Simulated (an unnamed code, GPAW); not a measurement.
# Optical response of a layer of Ga2TeS (model structure)

Wanted: the polarisability per area and the absorbance of a Ga2TeS (model structure) sheet. The structure is a model built here, which may or may not match a known phase. The cell is first relaxed with the unnamed code.

Main program and level: GPAW 26.7.0; DFT, RPBE, plane-wave PAW (GPAW data sets), scalar-relativistic, RPA, optical limit.

## Step 1: The structure

The cell holds 4 atoms: 1 Te, 2 Ga and 1 S. Its edges and angles: a = 3.856 Å, b = 3.856 Å, c = 33.552 Å, α = 90.0°, β = 90.0°, γ = 120.0°. All Se replaced by Te in a single layer of Ga2SeS. Vacuum lies along c. The height across the vacuum is the one that the program set for its solve, not the one typed.

## Step 2: Relaxation

Spectra hang on bond lengths, so the cell is first brought to its minimum.

This step: DFT, RPBE, plane-wave PAW, default files, scalar-relativistic, relaxation (unnamed code).

Input file input.yaml:

```yaml
crystal:
  lattice:
    - [3.8559378695, -2.9e-09, 0.0]
    - [-1.9279689323, 3.3393401519, 0.0]
    - [0.0, 0.0, 20.71316188]
  atoms:
    - { symbol: Te, position: [0.0, 0.0, 0.38229798] }
    - { symbol: Ga, position: [0.6666666667, 0.3333333333, 0.56615765] }
    - { symbol: Ga, position: [0.6666666667, 0.3333333333, 0.4426425] }
    - { symbol: S, position: [0.0, 0.0, 0.61770202] }
  periodic: [true, true, false]
kpoints:
  mp_grid: { grid: [7, 7, 1] }
scf:
  occupations: { method: fermi_dirac, width: 0.05 }
hamiltonian:
  xc: rpbe
output:
  forces: true
  stress: true
relax:
  f_tol: 0.02
  max_steps: 50
  cell: {}
```

Started as:

```
$ dft run input.yaml --threads 1 --pin off --max-ram 4096MiB --backend cpu --events-out ev --progress --plain --runs-dir out
```

Numbers of over 12 decimals in the logs are rounded to 6 here.

Output:

```text
Warning: crystal.periodic: the lattice vector that does not repeat stood 0.000° off the slab's normal, 20.713 Å along it as the deck builds it. The run solves the slab on a vector along the normal, 33.552 Å long, with every atom where it was (on the deck's vector they left 15.84 Å outside them, and the widest stretch free of ions among them is 2.56 Å). A fractional position that the run reports is one of the run's ce [...]
crystal.periodic: the lattice vector that does not repeat stood 0.000° off the slab's normal, 20.713 Å along it as the deck builds it. The run solves the slab on a vector along the normal, 33.552 Å long, with every atom where it was (on the deck's vector they left 15.84 Å outside them, and the widest stretch free of ions among them is 2.56 Å). A fractional position that the run reports is one of the run's cell, which [...]
Engine: dft, aarch64-unknown-linux-gnu
Pseudopotentials: kind: paw
Pseudopotential: Te, paw, valence charge 16, recommended cutoff 420 eV (normal), Te.paw
Pseudopotential: Ga, paw, valence charge 13, recommended cutoff 420 eV (normal), Ga.paw
Pseudopotential: S, paw, valence charge 6, recommended cutoff 420 eV (normal), S.paw
Functional definition: RPBE
  parameter kappa = 0.804
  parameter beta = 0.066725
  exchange = rpbe_x(kappa = kappa, mu = beta*pi^2/3)
  correlation = pbe_c(beta = beta)
Crystal: 4 atoms, lattice volume = 432.024 Å³
Basis set: ecut = 420 eV, 8477 PW (Γ), exchange–correlation on 54×54×450 points (8 copies of the dense FFT grid, shifted against one another)
Bands: 29, of which v1, the nominal top of the filled ones, is band 24 counted from 1 (23 counted from 0)
Symmetry: 6 space group operations
Space group: P3m1 (ITA 156), of the structure as read, at distance tolerance 7.6e-5 Å
k-points: 8 of 49 (time reversal used)
Non-local potential: Te, projectors of the file, l = 0: 2, l = 1: 2, l = 2: 2, l = 3: 2
Non-local potential: Ga, projectors of the file, l = 0: 2, l = 1: 2, l = 2: 3, l = 3: 1
Non-local potential: S, projectors of the file, l = 0: 2, l = 1: 2, l = 2: 2
PAW form: soft (Blöchl's): semilocal exchange-correlation on the pseudo side does not see the compensation charge
PAW frozen core: Te, regenerated for the run's functional, and the local potential with it (the file was generated under x = pbe(κ = 0.804, μ = 0.219515), c = pbe(β = 0.066725))
PAW frozen core: Ga, regenerated for the run's functional, and the local potential with it (the file was generated under x = pbe(κ = 0.804, μ = 0.219515), c = pbe(β = 0.066725))
PAW frozen core: S, regenerated for the run's functional, and the local potential with it (the file was generated under x = pbe(κ = 0.804, μ = 0.219515), c = pbe(β = 0.066725))
PAW one-centre angular grid: Te, 590 points (default); XC on 64 Gauss nodes
PAW one-centre angular grid: Ga, 590 points (default); XC on 64 Gauss nodes
PAW one-centre angular grid: S, 110 points (default); XC on 64 Gauss nodes
Initial density: superposition of atomic densities (neutral atoms: chi_scale 0, normalization atom), corrected by the library's trained network
Initial wavefunctions: pseudopotential atomic-orbital guess
Functional: x = rpbe, c = pbe(β = 0.066725)
SCF iter   1: F=—  HF=-15473.322147 eV  |F-HF|=—  |Δ(HF+E_count)|=         —  Δρ=1.78e-3  dr2=2.09e-2  ethr=1.77e-3  ⟨swp⟩=12.1  Hψ=1538  notcnv=0
preconditioner: auto → Resta (q_TF=auto, 1.892 Å⁻¹)  ε∞=1.6  [insulator: Δε(μ)=1.863 eV  Ē_g=13.787 eV  σ=0.050 eV  W_gap=1.00  n_scr=38 (ndim 8)  ℏωp=11.0 eV  f_vac=0.740  D(μ)=0.00/eV (n_scr^D=0)  ε∞_Penn≈1.6  vacuum switching on, ρ_ref=1.4e-2 e/Å³]
SCF iter   2: F=—  HF=-15473.323997 eV  |F-HF|=—  |Δ(HF+E_count)|=   1.85e-3  Δρ=9.29e-4  dr2=4.03e-2  ethr=4.36e-5  ⟨swp⟩=3.9  Hψ=610  notcnv=0  defer=5
SCF iter   3: F=—  HF=-15473.320370 eV  |F-HF|=—  |Δ(HF+E_count)|=   3.63e-3  Δρ=5.50e-4  dr2=9.65e-3  ethr=4.36e-5  ⟨swp⟩=3.5  Hψ=407  notcnv=0  defer=5
SCF iter   4: F=—  HF=-15473.319530 eV  |F-HF|=—  |Δ(HF+E_count)|=   8.39e-4  Δρ=2.76e-4  dr2=4.07e-4  ethr=2.01e-5  ⟨swp⟩=1.6  Hψ=301  notcnv=0  defer=4
SCF iter   5: F=—  HF=-15473.319868 eV  |F-HF|=—  |Δ(HF+E_count)|=   3.38e-4  Δρ=1.64e-4  dr2=7.32e-5  ethr=8.49e-7  ⟨swp⟩=3.0  Hψ=505  notcnv=0  defer=4
SCF iter   6: F=—  HF=-15473.319850 eV  |F-HF|=—  |Δ(HF+E_count)|=   1.85e-5  Δρ=7.97e-5  dr2=2.62e-5  ethr=1.52e-7  ⟨swp⟩=2.5  Hψ=474  notcnv=0  defer=4
SCF iter   7: F=—  HF=-15473.319811 eV  |F-HF|=—  |Δ(HF+E_count)|=   3.85e-5  Δρ=2.42e-5  dr2=4.98e-6  ethr=5.45e-8  ⟨swp⟩=2.6  Hψ=468  notcnv=0  defer=4
SCF iter   8: F=—  HF=-15473.319811 eV  |F-HF|=—  |Δ(HF+E_count)|=   2.22e-7  Δρ=1.43e-5  dr2=8.77e-7  ethr=1.04e-8  ⟨swp⟩=3.0  Hψ=379  notcnv=0  defer=4
SCF iter   9: F=—  HF=-15473.319811 eV  |F-HF|=—  |Δ(HF+E_count)|=   1.58e-7  Δρ=6.05e-6  dr2=1.45e-7  ethr=1.83e-9  ⟨swp⟩=2.4  Hψ=447  notcnv=0  defer=4
SCF iter  10: F=-15473.319811 eV  HF=-15473.319811 eV  |F-HF|=1.93e-9  |Δ(HF+E_count)|=   3.14e-8  Δρ=7.15e-7  dr2=2.13e-9  ethr=2.08e-10  ⟨swp⟩=6.4  Hψ=1092  notcnv=0
SCF 1 converged in 10 iterations: F = -15473.319811 eV  dr2 = 2.13e-9
  greatest PAW one-centre occupation: 0.997 electrons in one spin orbital (limit 2), on the Te atom at site 0 (counted from 0), in its partial waves of l = 2
relax step   1: F+E_penalty+E_count = -15473.31981097 eV  Δ(F+E_penalty+E_count) = +0.000e0 eV  max|allowed force component| = 1.668e0 eV/Å  Δτ_max = 0.0000 Å  P = +3.306 N/m  Ω = 432.024 Å³  fix = [c, alpha, beta]  reactions: c +0.000 N/m  (10 SCF iters, dr2 threshold 1.00e-7 eV, accepted)
Crystal: 4 atoms, lattice volume = 447.330 Å³
Basis set: ecut = 420 eV, 8849 PW (Γ), exchange–correlation on 54×54×450 points (8 copies of the dense FFT grid, shifted against one another)
Initial density: handed on by an earlier stage of this run
Initial wavefunctions: those handed on with the density
iter 1 solved again at ethr=1.00e-3 eV; its pass at ethr=3.10e-3 eV (dr2=4.82e-1 eV) is discarded
SCF iter   1: F=—  HF=-15473.485594 eV  |F-HF|=—  |Δ(HF+E_count)|=         —  Δρ=4.44e-3  dr2=4.87e-1  ethr=1.00e-3  ⟨swp⟩=2.0  Hψ=1587  notcnv=0
preconditioner: auto → Resta (q_TF=auto, 1.881 Å⁻¹)  ε∞=1.6  [insulator: Δε(μ)=0.927 eV  Ē_g=13.545 eV  σ=0.050 eV  W_gap=1.00  n_scr=38 (ndim 8)  ℏωp=10.8 eV  f_vac=0.739  D(μ)=0.00/eV (n_scr^D=0)  ε∞_Penn≈1.6  vacuum switching on, ρ_ref=1.3e-2 e/Å³]
SCF iter   2: F=—  HF=-15473.688450 eV  |F-HF|=—  |Δ(HF+E_count)|=   2.03e-1  Δρ=6.74e-3  dr2=3.50e0  ethr=1.00e-3  ⟨swp⟩=5.6  Hψ=594  notcnv=0  defer=2  recentre
[...]
Crystal: 4 atoms, lattice volume = 452.215 Å³
Basis set: ecut = 420 eV, 8981 PW (Γ), exchange–correlation on 54×54×450 points (8 copies of the dense FFT grid, shifted against one another)
iter 1 solved again at ethr=1.52e-4 eV; its pass at ethr=3.10e-3 eV (dr2=7.29e-2 eV) is discarded
SCF iter   1: F=—  HF=-15473.501611 eV  |F-HF|=—  |Δ(HF+E_count)|=         —  Δρ=1.82e-3  dr2=7.62e-2  ethr=1.52e-4  ⟨swp⟩=2.0  Hψ=1511  notcnv=0
preconditioner: auto → Resta (q_TF=auto, 1.877 Å⁻¹)  ε∞=1.6  [insulator: Δε(μ)=0.703 eV  Ē_g=13.663 eV  σ=0.050 eV  W_gap=1.00  n_scr=50 (ndim 8)  ℏωp=10.8 eV  f_vac=0.744  D(μ)=0.00/eV (n_scr^D=0)  ε∞_Penn≈1.6  vacuum switching on, ρ_ref=1.4e-2 e/Å³]
SCF iter   2: F=—  HF=-15473.522485 eV  |F-HF|=—  |Δ(HF+E_count)|=   2.09e-2  Δρ=2.24e-3  dr2=3.04e-1  ethr=1.52e-4  ⟨swp⟩=5.5  Hψ=493  notcnv=0  defer=1  recentre
SCF iter   3: F=—  HF=-15473.493810 eV  |F-HF|=—  |Δ(HF+E_count)|=   2.87e-2  Δρ=1.16e-3  dr2=1.17e-2  ethr=1.52e-4  ⟨swp⟩=4.9  Hψ=388  notcnv=0  defer=5
SCF iter   4: F=—  HF=-15473.491803 eV  |F-HF|=—  |Δ(HF+E_count)|=   2.01e-3  Δρ=2.31e-4  dr2=3.56e-4  ethr=2.44e-5  ⟨swp⟩=3.2  Hψ=397  notcnv=0  defer=5
SCF iter   5: F=—  HF=-15473.491813 eV  |F-HF|=—  |Δ(HF+E_count)|=   1.08e-5  Δρ=9.94e-5  dr2=5.43e-5  ethr=7.42e-7  ⟨swp⟩=3.0  Hψ=446  notcnv=0  defer=5
SCF iter   6: F=—  HF=-15473.491813 eV  |F-HF|=—  |Δ(HF+E_count)|=   6.18e-7  Δρ=3.99e-5  dr2=1.77e-5  ethr=1.13e-7  ⟨swp⟩=2.9  Hψ=448  notcnv=0  defer=5
SCF iter   7: F=—  HF=-15473.491810 eV  |F-HF|=—  |Δ(HF+E_count)|=   2.89e-6  Δρ=1.22e-5  dr2=1.23e-6  ethr=3.68e-8  ⟨swp⟩=2.8  Hψ=436  notcnv=0  defer=5
SCF iter   8: F=-15473.491810 eV  HF=-15473.491810 eV  |F-HF|=3.67e-10  |Δ(HF+E_count)|=   1.75e-7  Δρ=5.26e-6  dr2=1.22e-7  ethr=8.33e-10  ⟨swp⟩=7.2  Hψ=1168  notcnv=0
SCF 3 converged in 8 iterations: F = -15473.491810 eV  dr2 = 1.22e-7
relax step   3: F+E_penalty+E_count = -15473.49181010 eV  Δ(F+E_penalty+E_count) = -5.915e-2 eV  max|allowed force component| = 1.193e-1 eV/Å  Δτ_max = 0.0896 Å  P = +0.233 N/m  Ω = 452.215 Å³  energy of the carried Pulay correction = -1.006e-3 eV  fix = [c, alpha, beta]  reactions: c +0.000 N/m  (8 SCF iters, dr2 threshold 4.00e-7 eV, accepted)
[...]
relax step   4: F+E_penalty+E_count = -15473.49332021 eV  Δ(F+E_penalty+E_count) = -1.510e-3 eV  max|allowed force component| = 2.042e-2 eV/Å  Δτ_max = 0.0121 Å  P = +0.129 N/m  Ω = 452.643 Å³  energy of the carried Pulay correction = -1.027e-3 eV  fix = [c, alpha, beta]  reactions: c +0.000 N/m  (6 SCF iters, dr2 threshold 4.00e-7 eV, accepted)
[...]
relax step   5: F+E_penalty+E_count = -15473.49341416 eV  Δ(F+E_penalty+E_count) = -9.395e-5 eV  max|allowed force component| = 4.068e-3 eV/Å  Δτ_max = 0.0014 Å  P = +0.033 N/m  Ω = 453.437 Å³  energy of the carried Pulay correction = -1.065e-3 eV  fix = [c, alpha, beta]  reactions: c +0.000 N/m  (6 SCF iters, dr2 threshold 2.61e-8 eV, accepted)
Initial wavefunctions: pseudopotential atomic-orbital guess (no wavefunctions were taken with the density)
iter 1 solved again at ethr=1.11e-6 eV; its pass at ethr=3.10e-3 eV (dr2=5.33e-4 eV) is discarded
SCF iter   1: F=—  HF=-15473.479438 eV  |F-HF|=—  |Δ(HF+E_count)|=         —  Δρ=2.61e-4  dr2=1.32e-5  ethr=1.11e-6  ⟨swp⟩=5.1  Hψ=2272  notcnv=0
preconditioner: auto → Resta (q_TF=auto, 1.876 Å⁻¹)  ε∞=1.6  [insulator: Δε(μ)=0.996 eV  Ē_g=13.629 eV  σ=0.050 eV  W_gap=1.00  n_scr=50 (ndim 8)  ℏωp=10.7 eV  f_vac=0.742  D(μ)=0.00/eV (n_scr^D=0)  ε∞_Penn≈1.6  vacuum switching on, ρ_ref=1.3e-2 e/Å³]
SCF iter   2: F=—  HF=-15473.490079 eV  |F-HF|=—  |Δ(HF+E_count)|=   1.06e-2  Δρ=1.32e-4  dr2=1.24e-5  ethr=2.76e-8  ⟨swp⟩=3.8  Hψ=549  notcnv=0
SCF iter   3: F=—  HF=-15473.492787 eV  |F-HF|=—  |Δ(HF+E_count)|=   2.71e-3  Δρ=7.73e-5  dr2=7.16e-6  ethr=2.58e-8  ⟨swp⟩=3.2  Hψ=403  notcnv=0
SCF iter   4: F=—  HF=-15473.493977 eV  |F-HF|=—  |Δ(HF+E_count)|=   1.19e-3  Δρ=3.76e-5  dr2=6.70e-6  ethr=1.49e-8  ⟨swp⟩=2.5  Hψ=319  notcnv=0
SCF iter   5: F=—  HF=-15473.494264 eV  |F-HF|=—  |Δ(HF+E_count)|=   2.86e-4  Δρ=1.95e-5  dr2=4.84e-7  ethr=1.40e-8  ⟨swp⟩=2.0  Hψ=272  notcnv=0
SCF iter   6: F=—  HF=-15473.494390 eV  |F-HF|=—  |Δ(HF+E_count)|=   1.26e-4  Δρ=6.58e-6  dr2=6.24e-8  ethr=1.01e-9  ⟨swp⟩=3.1  Hψ=342  notcnv=0
SCF iter   7: F=—  HF=-15473.494421 eV  |F-HF|=—  |Δ(HF+E_count)|=   3.06e-5  Δρ=1.23e-6  dr2=4.82e-9  ethr=1.30e-10  ⟨swp⟩=3.5  Hψ=439  notcnv=0
SCF iter   8: F=—  HF=-15473.494423 eV  |F-HF|=—  |Δ(HF+E_count)|=   2.46e-6  Δρ=2.32e-7  dr2=5.30e-10  ethr=1.00e-11  ⟨swp⟩=3.5  Hψ=453  notcnv=0
SCF iter   9: F=—  HF=-15473.494423 eV  |F-HF|=—  |Δ(HF+E_count)|=   3.12e-9  Δρ=1.47e-7  dr2=1.05e-10  ethr=1.10e-12  ⟨swp⟩=2.9  Hψ=448  notcnv=0
SCF iter  10: F=-15473.494423 eV  HF=-15473.494423 eV  |F-HF|=6.59e-8  |Δ(HF+E_count)|=   2.83e-8  Δρ=8.75e-8  dr2=9.93e-12  ethr=1.00e-12  ⟨swp⟩=7.4  Hψ=1543  notcnv=0
SCF 6 converged in 10 iterations: F = -15473.494423 eV  dr2 = 9.93e-12
relax step   6: F+E_penalty+E_count = -15473.49442316 eV  Δ(F+E_penalty+E_count) = -1.009e-3 eV  max|allowed force component| = 4.124e-3 eV/Å  Δτ_max = 0.0000 Å  P = +0.030 N/m  Ω = 453.437 Å³  fix = [c, alpha, beta]  reactions: c +0.000 N/m  stress off target by 2.99e-2 N/m on what of the cell is left free  SCF on the basis re-selected at this cell (its energy is not comparable with the rows above)  (10 SCF iters)
basis re-selected at this cell: Δ(F+E_penalty+E_count) = -1.009e-3 eV, ΔP = -0.003 N/m vs the last step (what re-selecting the basis moved, of the pressure what is left beyond the Pulay correction that the steps carried, after the strain that the cell walked since its last selection, with what the two solves' SCF thresholds leave and, on support functions, any second-order correction that the steps lacked; it is no m [...]
SCF converged after 10 iterations
Free energy (F): -15473.494423 eV
Harris-Foulkes:  -15473.494423 eV  (|F-HF|=6.59e-8)
Internal energy: -15473.494420 eV  (E = F + TS)
E sigma→0 (E₀):  -15473.494422 eV
Entropy (-TS):   -0.000003 eV (-0.001 meV/atom)
Fermi energy:    -4.762938 eV
--- Per-component energies (eV) ---
  E_band       = -997.684002
  E_kinetic    = 513.805379
  E_local      = -101477.615982  (includes V_loc(G=0)·N_el)
  E_nonlocal   = 565.948940
  E_hartree    = 50454.248640
  E_xc         = -357.782200
  E_vxc        = -303.584285  (∫ρ·V_xc dr)
  E_paw        = -9263.612367  (= ΣΔE_a)
  E_vpaw       = -1204.734802  (= ΣTr[D̂ρ^β])
  E_aug_tail   = -0.000415  (compensation charges beyond the density's cutoff)
  E_ewald      = 44091.837276
  E_core_change = -0.323692  (= ΣΔE_core)
  E_smearing   = -0.000003  (= −TS)
  E_closure    = 0.000000  (closes the sum)
  Σ components = -15473.494423   (vs F -15473.494423, Δ=0.00e0)
--- Forces (eV/Å), atoms counted from 1 ---
  atom   1  Te     0.00000000     0.00000000    -0.00076774
  atom   2  Ga    -0.00000000     0.00000000    -0.00283554
  atom   3  Ga    -0.00000000     0.00000000     0.00412405
  atom   4  S      0.00000000    -0.00000000    -0.00052202
  max |Σ_I F_I| component: 1.26e-6 eV/Å
--- 2D stress c σ (N/m, compression-positive) ---
        0.029854      -0.000000       0.000000
       -0.000000       0.029854      -0.000000
        0.000000      -0.000000       0.000000
  P = ½ c Tr σ = 0.0299 N/m
--- Relaxed structure (5 steps of the walk, 5 accepted, 1 SCFs on fresh bases) ---
  F+E_penalty+E_count = -15473.49442316 eV   max|allowed force component| = 4.124e-3 eV/Å   (the final SCF, on the basis selected at the relaxed cell)
  cell:  # Å, volume = 453.4373 Å³
    - [3.950341, -2.934638741690093e-9, 0]
    - [-1.975171, 3.421096, 0]
    - [0, 0, 33.551924]
  atoms:
    - { symbol: Te, position: [-2.775557561589026e-17, 3.046722663392976e-19, 0.235064] }
    - { symbol: Ga, position: [0.666667, 0.333333, 0.350396] }
    - { symbol: Ga, position: [0.666667, 0.333333, 0.275924] }
    - { symbol: S, position: [-2.77555756163456e-17, 8.354922211169718e-19, 0.378742] }
```

The job ended after 48 s (1 thread of Arm Neoverse V2, shared host; peak memory 0.55 GiB).

With the open boundary the program solves in a cell lengthened to 33.6 Å along the normal; volumes below are of that cell.

The steps of the relaxation:

```
step  energy less that of the first step (eV)  largest force component (eV/Å)  volume (Å³)
   1                                   0.0000                          1.6682       432.02
   2                                  -0.1129                          0.9329       447.33
   3                                  -0.1720                          0.1193       452.22
   4                                  -0.1735                          0.0204       452.64
   5                                  -0.1736                          0.0041       453.44
  6*                                  -0.1746                          0.0041       453.44
```

Relaxation steps marked * repeat the geometry before them on a plane-wave basis chosen anew for their cell, so energy and pressure can jump there.

Forces are held to the 6 operations that the run works with; a distortion that breaks them can't arise in this run.

```
cell as run  before  after  change
      a (Å)   3.856  3.950  +2.4 %
      b (Å)   3.856  3.950  +2.4 %
```

The atoms that moved most (Å, along periodic axes as changes of fractional coordinates times the final cell, across vacuum about the mean position):

```
atom     dx     dy      dz  length
 Ga3  0.000  0.000   0.089   0.089
  S4  0.000  0.000  -0.087   0.087
 Te1  0.000  0.000  -0.032   0.032
 Ga2  0.000  0.000   0.030   0.030
```

The relaxed structure:

```
Te Ga S
1.0
     3.95034    0.00000    0.00000
    -1.97517    3.42110    0.00000
     0.00000    0.00000   33.55192
Te Ga S
1 2 1
Direct
  0.00000 0.00000 0.23506
  0.66667 0.33333 0.35040
  0.66667 0.33333 0.27592
  0.00000 0.00000 0.37874
```

The relaxation ends with a largest force component of 0.0041 eV/Å.

(Continued in part 2 of 2.)

[Machine, clock and banner lines and Python warnings are left out of the logs.]

[Logs are printed without paths, hosts, clocks, repeated set-up lines and the standing remarks that a program may print on its own settings, such as how far it seeks lower states.]

[Hosts, paths, dates, database ids (printed as entryN), source tags and the programs' standing remarks are cut or masked in the printed files.]
